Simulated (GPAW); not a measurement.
## Core-hole calculation of the Si K edge in CaSi2 (P-3m1)

What does one-electron theory with a core hole give for the Si K edge of CaSi2 (P-3m1)?

Main program and level: GPAW 26.7.0; X-ray absorption from dipole matrix elements to empty bands, plane-wave PAW LDA.

### Step 1. The structure

Symmetry: P-3m1, No. 164, trigonal system. Conventional cell: a = 3.850 Å, b = 3.850 Å, c = 5.200 Å, α = 90.00°, β = 90.00°, γ = 120.00°. Nearest to Ca lie 6 Si at 3.04 Å. Nearest to Si lie 3 Si at 2.45 Å and 3 Ca at 3.04 Å. Farther neighbours are not listed.

As a file:

```cif
data_structure
_symmetry_space_group_name_H-M 'P-3m1'
_symmetry_Int_Tables_number 164
_cell_length_a 3.8500
_cell_length_b 3.8500
_cell_length_c 5.2000
_cell_angle_alpha 90.000
_cell_angle_beta 90.000
_cell_angle_gamma 120.000
_cell_volume 66.75
loop_
_atom_site_label
_atom_site_type_symbol
_atom_site_symmetry_multiplicity
_atom_site_Wyckoff_symbol
_atom_site_fract_x
_atom_site_fract_y
_atom_site_fract_z
_atom_site_occupancy
Ca1 Ca 1 a 0.00000 0.00000 0.00000 1
Si1 Si 2 d 0.66667 0.33333 0.60000 1
```

### Step 2. Ground state of the crystal

A plain self-consistent run shows whether there is a gap, which decides the set-up of the core-hole run.

Contents of scf.py:

```python
import numpy as np
from ase import Atoms
from ase.parallel import parprint, paropen
from gpaw import GPAW, PW, FermiDirac, Mixer, MixerDif, setup_paths
from gpaw.test import gen
setup_paths.insert(0, '.')
gen('Si', name='nch1s', xcname='LDA', corehole=(1, 0, 0), write_xml=True)
from gpaw.mpi import world
world.barrier()

atoms = Atoms('CaSi2',
    cell=[[3.85, 0, 0],
     [-1.925, 3.3341978, 0],
     [0, 0, 5.2]],
    scaled_positions=[[0, 0, 0],
     [0.66666667, 0.33333333, 0.6],
     [0.33333333, 0.66666667, 0.4]],
    pbc=True)
atoms.calc = calc = GPAW(legacy_gpaw=True, mode=PW(430), xc='LDA', setups={1: 'nch1s'},
    kpts={'size': (7, 7, 5), 'gamma': True}, occupations=FermiDirac(0.05),
    charge=0, mixer=Mixer(0.1, 5, 50), maxiter=150,
    convergence={'density': 0.0001}, txt='scf.txt')
energy = atoms.get_potential_energy() + calc.get_reference_energy()
ef = calc.get_fermi_level()
out = dict(energy=energy, fermi=ef, forces=atoms.get_forces().tolist())
parprint(f'all-electron energy {energy:.4f} eV, Fermi level {ef:.4f} eV')
ev = np.array([[calc.get_eigenvalues(k, s) for k in range(len(calc.get_ibz_k_points()))] for s in range(calc.get_number_of_spins())])
out['homo'], out['lumo'], out['counts'] = ev[ev < ef].max(), ev[ev > ef].min(), sorted(set((ev < ef).sum((0, 2)).tolist()))
out['filled'] = (ev[:, 0] < ef).sum(1).tolist()
import json
with paropen('out.json', 'w') as f:
    json.dump(out, f)
```

The run is started by

```sh
$ OMP_NUM_THREADS=1 mpirun -n 4 gpaw python scf.py
```

Numbers of over 12 decimals in the logs are rounded to 6 here.

Log:

```text
Input parameters:
  convergence: {density: 0.0001}
  kpts: {gamma: True,
         size: (7, 7, 5)}
  maxiter: 150
  mixer: {backend: pulay,
          beta: 0.1,
          method: separate,
          nmaxold: 5,
          weight: 50}
  mode: {ecut: 430.0,
         name: pw}
  occupations: {fixmagmom: False,
                name: fermi-dirac,
                width: 0.05}
  setups: {1: nch1s}

Initialize ...

[... PAW data sets ...]

Reference energy: -34183.839229  # eV

Spin-paired calculation

[... convergence settings ...]
Symmetries present (total): 2
  [... symmetry matrices ...]

245 k-points: 7 x 7 x 5 Monkhorst-Pack grid
72 k-points in the irreducible part of the Brillouin zone
       k-points in crystal coordinates                weights
   0:     0.00000000    0.00000000    0.00000000          1/245
   1:     0.00000000    0.00000000    0.20000000          2/245
   2:     0.00000000    0.00000000    0.40000000          2/245
   3:     0.00000000    0.14285714   -0.40000000          2/245
   4:     0.00000000    0.14285714   -0.20000000          2/245
   5:     0.00000000    0.14285714    0.00000000          2/245
   6:     0.00000000    0.14285714    0.20000000          2/245
   7:     0.00000000    0.14285714    0.40000000          2/245
   8:     0.00000000    0.28571429   -0.40000000          2/245
   9:     0.00000000    0.28571429   -0.20000000          2/245
          ...
  71:     0.42857143    0.42857143    0.40000000          4/245

Wave functions: Plane wave expansion
  Cutoff energy: 430.000 eV
  Number of coefficients (min, max): 1339, 1385
  Pulay-stress correction: 0.000000 eV/Ang^3 (de/decut=0.000000)
  Using FFTW library
  Wavefunction extrapolation:
    Improved wavefunction reuse through dual PAW basis

Occupation numbers: Fermi-Dirac:
  width: 0.0500  # eV

Eigensolver
   Davidson(niter=2)

Densities:
  Coarse grid: 20*20*25 grid
  Fine grid: 40*40*50 grid
  Total Charge: 0.000000

Density mixing:
  Method: separate
  Backend: pulay
  Linear mixing parameter: 0.1
  old densities: 5
  Width of damping distribution: 1.1
  Damping of long wavelength oscillations: 50

[... Hamiltonian set-up ...]
Number of atoms: 3
Number of atomic orbitals: 13
Number of bands in calculation: 13
Number of valence electrons: 18
Bands to converge: occupied

... initialized

Initializing position-dependent things.

Density initialized from atomic densities
Creating initial wave functions:
  13 bands from LCAO basis set

         Si  Si

       Ca

Atomic positions and initial magnetic moments

Positions:
   0 Ca     0.000000    0.000000    0.000000    ( 0.0000,  0.0000,  0.0000)
   1 Si     1.925000    1.111399    3.120000    ( 0.0000,  0.0000,  0.0000)
   2 Si    -0.000000    2.222799    2.080000    ( 0.0000,  0.0000,  0.0000)

Unit cell:
           periodic     x           y           z      points  spacing
  1. axis:    yes    3.850000    0.000000    0.000000    20     0.1667
  2. axis:    yes   -1.925000    3.334198    0.000000    20     0.1667
  3. axis:    yes    0.000000    0.000000    5.200000    25     0.2080

  Lengths:   3.850000   3.850000   5.200000
  Angles:   90.000000  90.000000 120.000000

Effective grid spacing dv^(1/3) = 0.1883

iter:   1   -15.217369
iter:   2   -15.319558   -0.79  -1.07
iter:   3   -15.307913   -1.25  -1.14
iter:   4   -15.363443   -1.45  -1.30
iter:   5   -15.321620   -2.77  -1.76
iter:   6   -15.316979   -3.38  -2.09
iter:   7   -15.315931c  -3.73  -2.25
iter:   8   -15.315115c  -4.00  -2.53
iter:   9   -15.315029c  -4.26  -2.89
iter:  10   -15.315008c  -5.37  -3.07
iter:  11   -15.315014c  -5.59  -3.75
iter:  12   -15.315009c  -6.29  -3.54
iter:  13   -15.315009c  -7.48c -4.19c

Converged after 13 iterations.

Dipole moment: (0.000000, -0.000000, 0.000000) |e|*Ang

Energy contributions relative to reference atoms: (reference = -34183.839229)

Kinetic:        +10.769696
Potential:       -6.783689
External:        +0.000000
XC:             -18.685733
Entropy (-ST):   -0.004966
Local:           -0.612801
SIC:             +0.000000
--------------------------
Free energy:    -15.317492
Extrapolated:   -15.315009

Showing only first 2 kpts
 Kpt  Band  Eigenvalues  Occupancy
  0     7      4.93764    2.00000
  0     8      4.93764    2.00000
  0     9      7.72204    0.00000
  0    10      8.37240    0.00000

  1     7      5.03352    2.00000
  1     8      5.03352    2.00000
  1     9      7.64862    0.00000
  1    10      7.64862    0.00000

Fermi level: 5.99837

No gap
No difference between direct/indirect transitions

Forces in eV/Ang:
  0 Ca    0.00000   -0.00000    0.00000
  1 Si    0.00000   -0.00000   -0.85762
  2 Si    0.00000    0.00000    0.85762
Scalar-relativistic atomic LDA calculation for Si (Silicon, Z=14)
Core hole in 1s state (1s occupation: 2.0)
450 radial gridpoints.
|------------------------------------------------|
|------------------------------------------------|
[... the atom generator's iteration count ...]

Energy contributions:
-------------------------
Kinetic:     +289.200818
XC:           -19.595459
Potential:   -558.407745
-------------------------
Total:       -288.802385

state      eigenvalue         ekin         rmax
-----------------------------------------------
1s^2.0 :   -65.348349    92.179850        0.073
2s^2.0 :    -5.098251    13.047377        0.456
2p^6.0 :    -3.513548    12.237934        0.387
3s^2.0 :    -0.399754     1.628943        1.773
3p^2.0 :    -0.152955     1.030438        2.146
-----------------------------------------------
(units: Bohr and Hartree)

Generating PAW setup
Kinetic energy of the core from tauc = 284.492433
Cutoffs:
rc(s)=2.000
rc(p)=2.000
rc(d)=2.000
rc(vbar)=1.800
rc(comp)=2.000
rc(nct)=2.000

Kinetic energy of the core states: 283.882055
Charge: 0.0
Core electrons: 10.0
Valence electrons: 4.0
Pseudo-core charge: 0.185992
Shape function alpha=2.500
Pseudo-electron charge 4.425116
state    eigenvalue         norm
--------------------------------
3s(2) :    -0.399754     1.114161
*s    :     0.600246
3p(2) :    -0.152955     1.005401
*p    :     0.847045
*d    :     0.000000
--------------------------------

Diagonalizing with gridspacing h=0.050

state   all-electron     PAW
-------------------------------
3s:      -0.399754    -0.399911
3p:      -0.152955    -0.153089
*d:                    0.032715
*f:                    0.069217
-------------------------------
all-electron energy -34199.1542 eV, Fermi level 5.9984 eV
```

Wall time 5.4 s (4 MPI ranks of Arm Neoverse V2, shared host); peak memory 0.18 GiB.

The mesh shows no gap, so the system is treated as a metal and the core electron is put at the Fermi level (neutral cell).

### Step 3. Spectrum without a core hole, Si atom 2

Without a hole the spectrum is the empty density of states of the right symmetry on the absorber, weighted by matrix elements. It needs only the small cell and serves as the baseline. The data set with a hole of occupation 0 only carries the core orbital.

The absorber has 3 Si at 2.45 Å and 3 Ca at 3.04 Å (distorted octahedral, site symmetry 3m).

Contents of xas.py:

```python
import numpy as np
from ase import Atoms
from ase.parallel import parprint, paropen
from gpaw import GPAW, PW, FermiDirac, Mixer, MixerDif, setup_paths
from gpaw.test import gen
setup_paths.insert(0, '.')
gen('Si', name='nch1s', xcname='LDA', corehole=(1, 0, 0), write_xml=True)
from gpaw.mpi import world
world.barrier()

atoms = Atoms('CaSi2',
    cell=[[3.85, 0, 0],
     [-1.925, 3.3341978, 0],
     [0, 0, 5.2]],
    scaled_positions=[[0, 0, 0],
     [0.66666667, 0.33333333, 0.6],
     [0.33333333, 0.66666667, 0.4]],
    pbc=True)
atoms.calc = calc = GPAW(legacy_gpaw=True, mode=PW(430), xc='LDA', setups={1: 'nch1s'},
    kpts={'size': (10, 10, 7), 'gamma': True}, occupations=FermiDirac(0.1),
    charge=0, mixer=Mixer(0.1, 5, 50), maxiter=150,
    convergence={'density': 0.0001}, txt='scf.txt')
energy = atoms.get_potential_energy() + calc.get_reference_energy()
ef = calc.get_fermi_level()
out = dict(energy=energy, fermi=ef, forces=atoms.get_forces().tolist())
parprint(f'all-electron energy {energy:.4f} eV, Fermi level {ef:.4f} eV')
ev = np.array([[calc.get_eigenvalues(k, s) for k in range(len(calc.get_ibz_k_points()))] for s in range(calc.get_number_of_spins())])
out['homo'], out['lumo'], out['counts'] = ev[ev < ef].max(), ev[ev > ef].min(), sorted(set((ev < ef).sum((0, 2)).tolist()))
out['filled'] = (ev[:, 0] < ef).sum(1).tolist()

from ase.units import Ha
from gpaw.xas import dipole_matrix_elements
nb = int(calc.get_number_of_electrons() / 2) + 43
top, nb = nb, nb + 8 + nb // 12
nscf = calc.fixed_density(kpts={'size': (6, 6, 4), 'gamma': True}, nbands=nb,
    convergence={'bands': top, 'eigenstates': 1e-5}, maxiter=60, txt='nscf.txt')
cell = atoms.cell.array
ops = [cell.T @ U.T @ np.linalg.inv(cell.T) for U in nscf.wfs.kd.symmetry.op_scc]
E = np.arange(-25, 34, 0.1)
fwhm = np.interp(E, [4, 25], [0.9, 3.5])
Y, X, zero, highest = 0, 0, 1e9, 1e9
for spin in range(nscf.get_number_of_spins()):
    wfs = nscf.wfs
    A = dipole_matrix_elements(wfs.setups[1])
    eps = np.zeros((wfs.kd.nibzkpts, nb))
    d = np.zeros((3, A.shape[1], wfs.kd.nibzkpts, nb), complex)
    for kpt in wfs.kpt_u:
        if kpt.s == spin and 1 in kpt.P_ani:
            eps[kpt.k] = kpt.eps_n * Ha
            d[:, :, kpt.k] = (kpt.weight * wfs.nspins / 2) ** 0.5 * np.inner(A, kpt.P_ani[1])
    world.sum(eps)
    world.sum(d)
    T = np.einsum('amkn,bmkn->abkn', d, d.conj()).real
    T = sum(np.einsum('ai,ijkn,bj->abkn', R, T, R) for R in ops) / len(ops)
    empty = eps > ef
    zero, highest = min(zero, eps[empty].min()), min(highest, eps[:, top - 1].min())
    lines = [(eps, T, empty)] if spin == 0 else lines + [(eps, T, empty)]
for eps, T, empty in lines:
    f = np.einsum('aakn->akn', T).reshape(3, -1)
    x = eps.ravel() - zero
    w = np.interp(x, E, fwhm) / 2.35482
    g = np.exp(-0.5 * ((E[:, None] - x) / w) ** 2) / (w * (2 * np.pi) ** 0.5)
    Y = Y + (f * empty.ravel()) @ g.T
    X = X + (f * ~empty.ravel()) @ g.T
out.update(E=E.round(2).tolist(), xas=Y.tolist(), xes=X.tolist(), zero=zero, valid=highest - zero, nk=len(eps), nb=nb)
for i in range(0, len(E), 10):
    parprint(f'{E[i]:7.2f}', *(f'{v:10.3e}' for v in Y[:, i]))
import json
with paropen('out.json', 'w') as f:
    json.dump(out, f)
```

The run is started by

```sh
$ OMP_NUM_THREADS=1 mpirun -n 4 gpaw python xas.py
```

Log:

```text
Input parameters:
  convergence: {density: 0.0001}
  kpts: {gamma: True,
         size: (10, 10, 7)}
  maxiter: 150
  mixer: {backend: pulay,
          beta: 0.1,
          method: separate,
          nmaxold: 5,
          weight: 50}
  mode: {ecut: 430.0,
         name: pw}
  occupations: {fixmagmom: False,
                name: fermi-dirac,
                width: 0.1}
  setups: {1: nch1s}

Initialize ...

[...]
*p    :     0.847045
*d    :     0.000000
--------------------------------

Diagonalizing with gridspacing h=0.050

state   all-electron     PAW
-------------------------------
3s:      -0.399754    -0.399911
3p:      -0.152955    -0.153089
*d:                    0.032715
*f:                    0.069217
-------------------------------
all-electron energy -34199.1653 eV, Fermi level 5.9986 eV
[...]
32.00  4.189e-06  4.189e-06  5.053e-06
  33.00  3.922e-06  3.922e-06  4.743e-06
[key lines of the parts left out:]
Converged after 14 iterations.
Dipole moment: (0.000000, -0.000000, 0.000000) |e|*Ang
Free energy:    -15.332005
Fermi level: 5.99860
```

The job ended after 20 s (4 MPI ranks; peak memory 0.25 GiB; 78 s of CPU time).

The Si K spectrum, Si atom 2, no core hole (energy from the lowest empty level; intensity scaled to a mean of 1 over the first 20 eV; polarised curves are means over the symmetry-equivalent atoms):

| E (eV) | isotropic | ε ⊥ c | ε ∥ c |
| --- | --- | --- | --- |
| -2.0 | 0.00 | 0.00 | 0.00 |
| -1.5 | 0.00 | 0.00 | 0.00 |
| -1.0 | 0.00 | 0.00 | 0.00 |
| -0.5 | 0.03 | 0.03 | 0.04 |
| 0.0 | 0.16 | 0.14 | 0.21 |
| 0.5 | 0.51 | 0.49 | 0.56 |
| 1.0 | 0.93 | 0.97 | 0.87 |
| 1.5 | 1.26 | 1.30 | 1.16 |
| 2.0 | 1.39 | 1.38 | 1.41 |
| 2.5 | 1.06 | 1.12 | 0.94 |
| 3.0 | 0.84 | 0.97 | 0.58 |
| 3.5 | 0.92 | 1.02 | 0.71 |
| 4.0 | 1.04 | 1.07 | 0.96 |
| 4.5 | 0.97 | 0.98 | 0.94 |
| 5.0 | 0.92 | 0.82 | 1.10 |
| 5.5 | 1.03 | 0.83 | 1.41 |
| 6.0 | 1.23 | 1.08 | 1.54 |
| 6.5 | 1.37 | 1.30 | 1.50 |
| 7.0 | 1.29 | 1.29 | 1.30 |
| 7.5 | 1.13 | 1.12 | 1.15 |
| 8.0 | 1.03 | 0.96 | 1.16 |
| 8.5 | 1.02 | 0.94 | 1.17 |
| 9.0 | 1.01 | 0.99 | 1.05 |
| 9.5 | 1.01 | 1.06 | 0.91 |
| 10.0 | 1.09 | 1.21 | 0.85 |
| 10.5 | 1.26 | 1.42 | 0.92 |
| 11.0 | 1.37 | 1.55 | 1.02 |
| 11.5 | 1.33 | 1.45 | 1.07 |
| 12.0 | 1.14 | 1.19 | 1.03 |
| 12.5 | 0.93 | 0.92 | 0.94 |
| 13.0 | 0.81 | 0.77 | 0.89 |
| 13.5 | 0.80 | 0.76 | 0.90 |
| 14.0 | 0.88 | 0.84 | 0.96 |
| 14.5 | 0.97 | 0.96 | 0.99 |
| 15.0 | 1.03 | 1.05 | 0.97 |
| 15.5 | 1.03 | 1.08 | 0.92 |
| 16.0 | 0.97 | 1.03 | 0.86 |
| 16.5 | 0.89 | 0.94 | 0.81 |
| 17.0 | 0.82 | 0.84 | 0.78 |
| 17.5 | 0.77 | 0.77 | 0.78 |
| 18.0 | 0.77 | 0.75 | 0.79 |
| 18.5 | 0.80 | 0.80 | 0.80 |
| 19.0 | 0.85 | 0.87 | 0.80 |
| 19.5 | 0.91 | 0.96 | 0.80 |
| 20.0 | 0.95 | 1.03 | 0.79 |
| 20.5 | 0.97 | 1.06 | 0.80 |
| 21.0 | 0.97 | 1.05 | 0.81 |
| 21.5 | 0.96 | 1.02 | 0.84 |
| 22.0 | 0.94 | 0.97 | 0.88 |
| 22.5 | 0.91 | 0.91 | 0.91 |
| 23.0 | 0.87 | 0.84 | 0.94 |
| 23.5 | 0.84 | 0.78 | 0.95 |
| 24.0 | 0.80 | 0.72 | 0.95 |
| 24.5 | 0.76 | 0.67 | 0.93 |
| 25.0 | 0.73 | 0.65 | 0.91 |
| 25.5 | 0.72 | 0.64 | 0.88 |
| 26.0 | 0.73 | 0.66 | 0.85 |
| 26.5 | 0.74 | 0.69 | 0.83 |
| 27.0 | 0.76 | 0.73 | 0.81 |
| 27.5 | 0.78 | 0.77 | 0.79 |
| 28.0 | 0.79 | 0.80 | 0.78 |
| 28.5 | 0.81 | 0.82 | 0.78 |
| 29.0 | 0.82 | 0.83 | 0.79 |

Main maxima below 24 eV (height): 1.9 eV (1.41), 4.0 eV (1.04), 6.5 eV (1.37), 11.1 eV (1.38), 15.2 eV (1.03) and 20.8 eV (0.97). A K edge sees empty p states on the absorber.

The same matrix elements for filled bands give the Si K emission of Si atom 2 (ground-state approximation; energy from the lowest empty level, largest value 1):

| E (eV) | emission |
| --- | --- |
| -24.00 | 0.00 |
| -23.25 | 0.00 |
| -22.50 | 0.00 |
| -21.75 | 0.00 |
| -21.00 | 0.00 |
| -20.25 | 0.00 |
| -19.50 | 0.00 |
| -18.75 | 0.00 |
| -18.00 | 0.00 |
| -17.25 | 0.00 |
| -16.50 | 0.00 |
| -15.75 | 0.00 |
| -15.00 | 0.00 |
| -14.25 | 0.00 |
| -13.50 | 0.00 |
| -12.75 | 0.00 |
| -12.00 | 0.00 |
| -11.25 | 0.01 |
| -10.50 | 0.04 |
| -9.75 | 0.05 |
| -9.00 | 0.06 |
| -8.25 | 0.04 |
| -7.50 | 0.12 |
| -6.75 | 0.12 |
| -6.00 | 0.14 |
| -5.25 | 0.13 |
| -4.50 | 0.45 |
| -3.75 | 0.83 |
| -3.00 | 0.99 |
| -2.25 | 0.91 |
| -1.50 | 0.81 |
| -0.75 | 0.29 |
| 0.00 | 0.04 |
| 0.75 | 0.00 |
| 1.50 | 0.00 |
| 2.25 | 0.00 |
| 3.00 | 0.00 |

Emission maxima: -2.8 eV (1.00).

### Step 4. Supercell without a hole, the energy reference

The photon energy needs a difference of total energies, so the cell and mesh of the coming hole run are first run without a hole.

Changes to scf.py since step 2:

```diff
@@ -10,12 +10,27 @@
 
-atoms = Atoms('CaSi2',
-    cell=[[3.85, 0, 0],
-     [-1.925, 3.3341978, 0],
-     [0, 0, 5.2]],
+atoms = Atoms('Ca6Si12',
+    cell=[[5.775, -3.3341978, 0],
+     [-5.775, -3.3341978, 0],
+     [0, 0, -10.4]],
     scaled_positions=[[0, 0, 0],
-     [0.66666667, 0.33333333, 0.6],
-     [0.33333333, 0.66666667, 0.4]],
+     [0.66666667, 0.33333333, 0],
+     [0, 0, 0.5],
+     [0.33333333, 0.66666667, 0],
+     [0.66666667, 0.33333333, 0.5],
+     [0.33333333, 0.66666667, 0.5],
+     [0, 0.66666667, 0.7],
+     [0.66666667, 0, 0.7],
+     [0, 0.66666667, 0.2],
+     [0.33333333, 0.33333333, 0.7],
+     [0.66666667, 0, 0.2],
+     [0.33333333, 0.33333333, 0.2],
+     [0.66666667, 0.66666667, 0.8],
+     [0.33333333, 0, 0.8],
+     [0.66666667, 0.66666667, 0.3],
+     [0, 0.33333333, 0.8],
+     [0.33333333, 0, 0.3],
+     [0, 0.33333333, 0.3]],
     pbc=True)
-atoms.calc = calc = GPAW(legacy_gpaw=True, mode=PW(430), xc='LDA', setups={1: 'nch1s'},
-    kpts={'size': (7, 7, 5), 'gamma': True}, occupations=FermiDirac(0.05),
+atoms.calc = calc = GPAW(legacy_gpaw=True, mode=PW(430), xc='LDA', setups={6: 'nch1s'},
+    kpts={'size': (3, 3, 2), 'gamma': True}, occupations=FermiDirac(0.1),
     charge=0, mixer=Mixer(0.1, 5, 50), maxiter=150,
```

The run is started by

```sh
$ OMP_NUM_THREADS=1 mpirun -n 4 gpaw python scf.py
```

Log:

```text
Input parameters:
  convergence: {density: 0.0001}
  kpts: {gamma: True,
         size: (3, 3, 2)}
  maxiter: 150
  mixer: {backend: pulay,
          beta: 0.1,
          method: separate,
          nmaxold: 5,
          weight: 50}
  mode: {ecut: 430.0,
         name: pw}
  occupations: {fixmagmom: False,
                name: fermi-dirac,
                width: 0.1}
  setups: {6: nch1s}

Initialize ...

[...]
3s(2) :    -0.399754     1.114161
*s    :     0.600246
3p(2) :    -0.152955     1.005401
*p    :     0.847045
*d    :     0.000000
--------------------------------

Diagonalizing with gridspacing h=0.050

state   all-electron     PAW
-------------------------------
3s:      -0.399754    -0.399911
3p:      -0.152955    -0.153089
*d:                    0.032715
*f:                    0.069217
-------------------------------
all-electron energy -205194.9418 eV, Fermi level 5.9998 eV
[key lines of the parts left out:]
Converged after 24 iterations.
Dipole moment: (0.000000, -0.000000, -0.000002) |e|*Ang
Free energy:    -91.944594
Fermi level: 5.99978
```

The job ended after 48 s (4 MPI ranks; peak memory 0.28 GiB; 3.2 min of CPU time).

Reference energy: -205194.942 eV with the cores included.

(Part 1 of 2 ends here.)

[Banner, clock and machine lines of the logs are left out without a mark of their own.]

[Logs are printed without paths, hosts, clocks, repeated set-up lines and the standing remarks that a program may print on its own settings, such as how far it seeks lower states.]

[Hosts, paths, dates, database ids (printed as entryN), source tags and the programs' standing remarks are cut or masked in the printed files.]

[Lists of maxima count a maximum above −3 eV only where it reaches 4 % of the highest in the window and stands out from its surroundings by 2 % of it (1.5 % where it reaches 55 %); shoulders and weaker maxima are passed over, and of the rest the first, up to two pre-edge ones and the few strongest are named.]
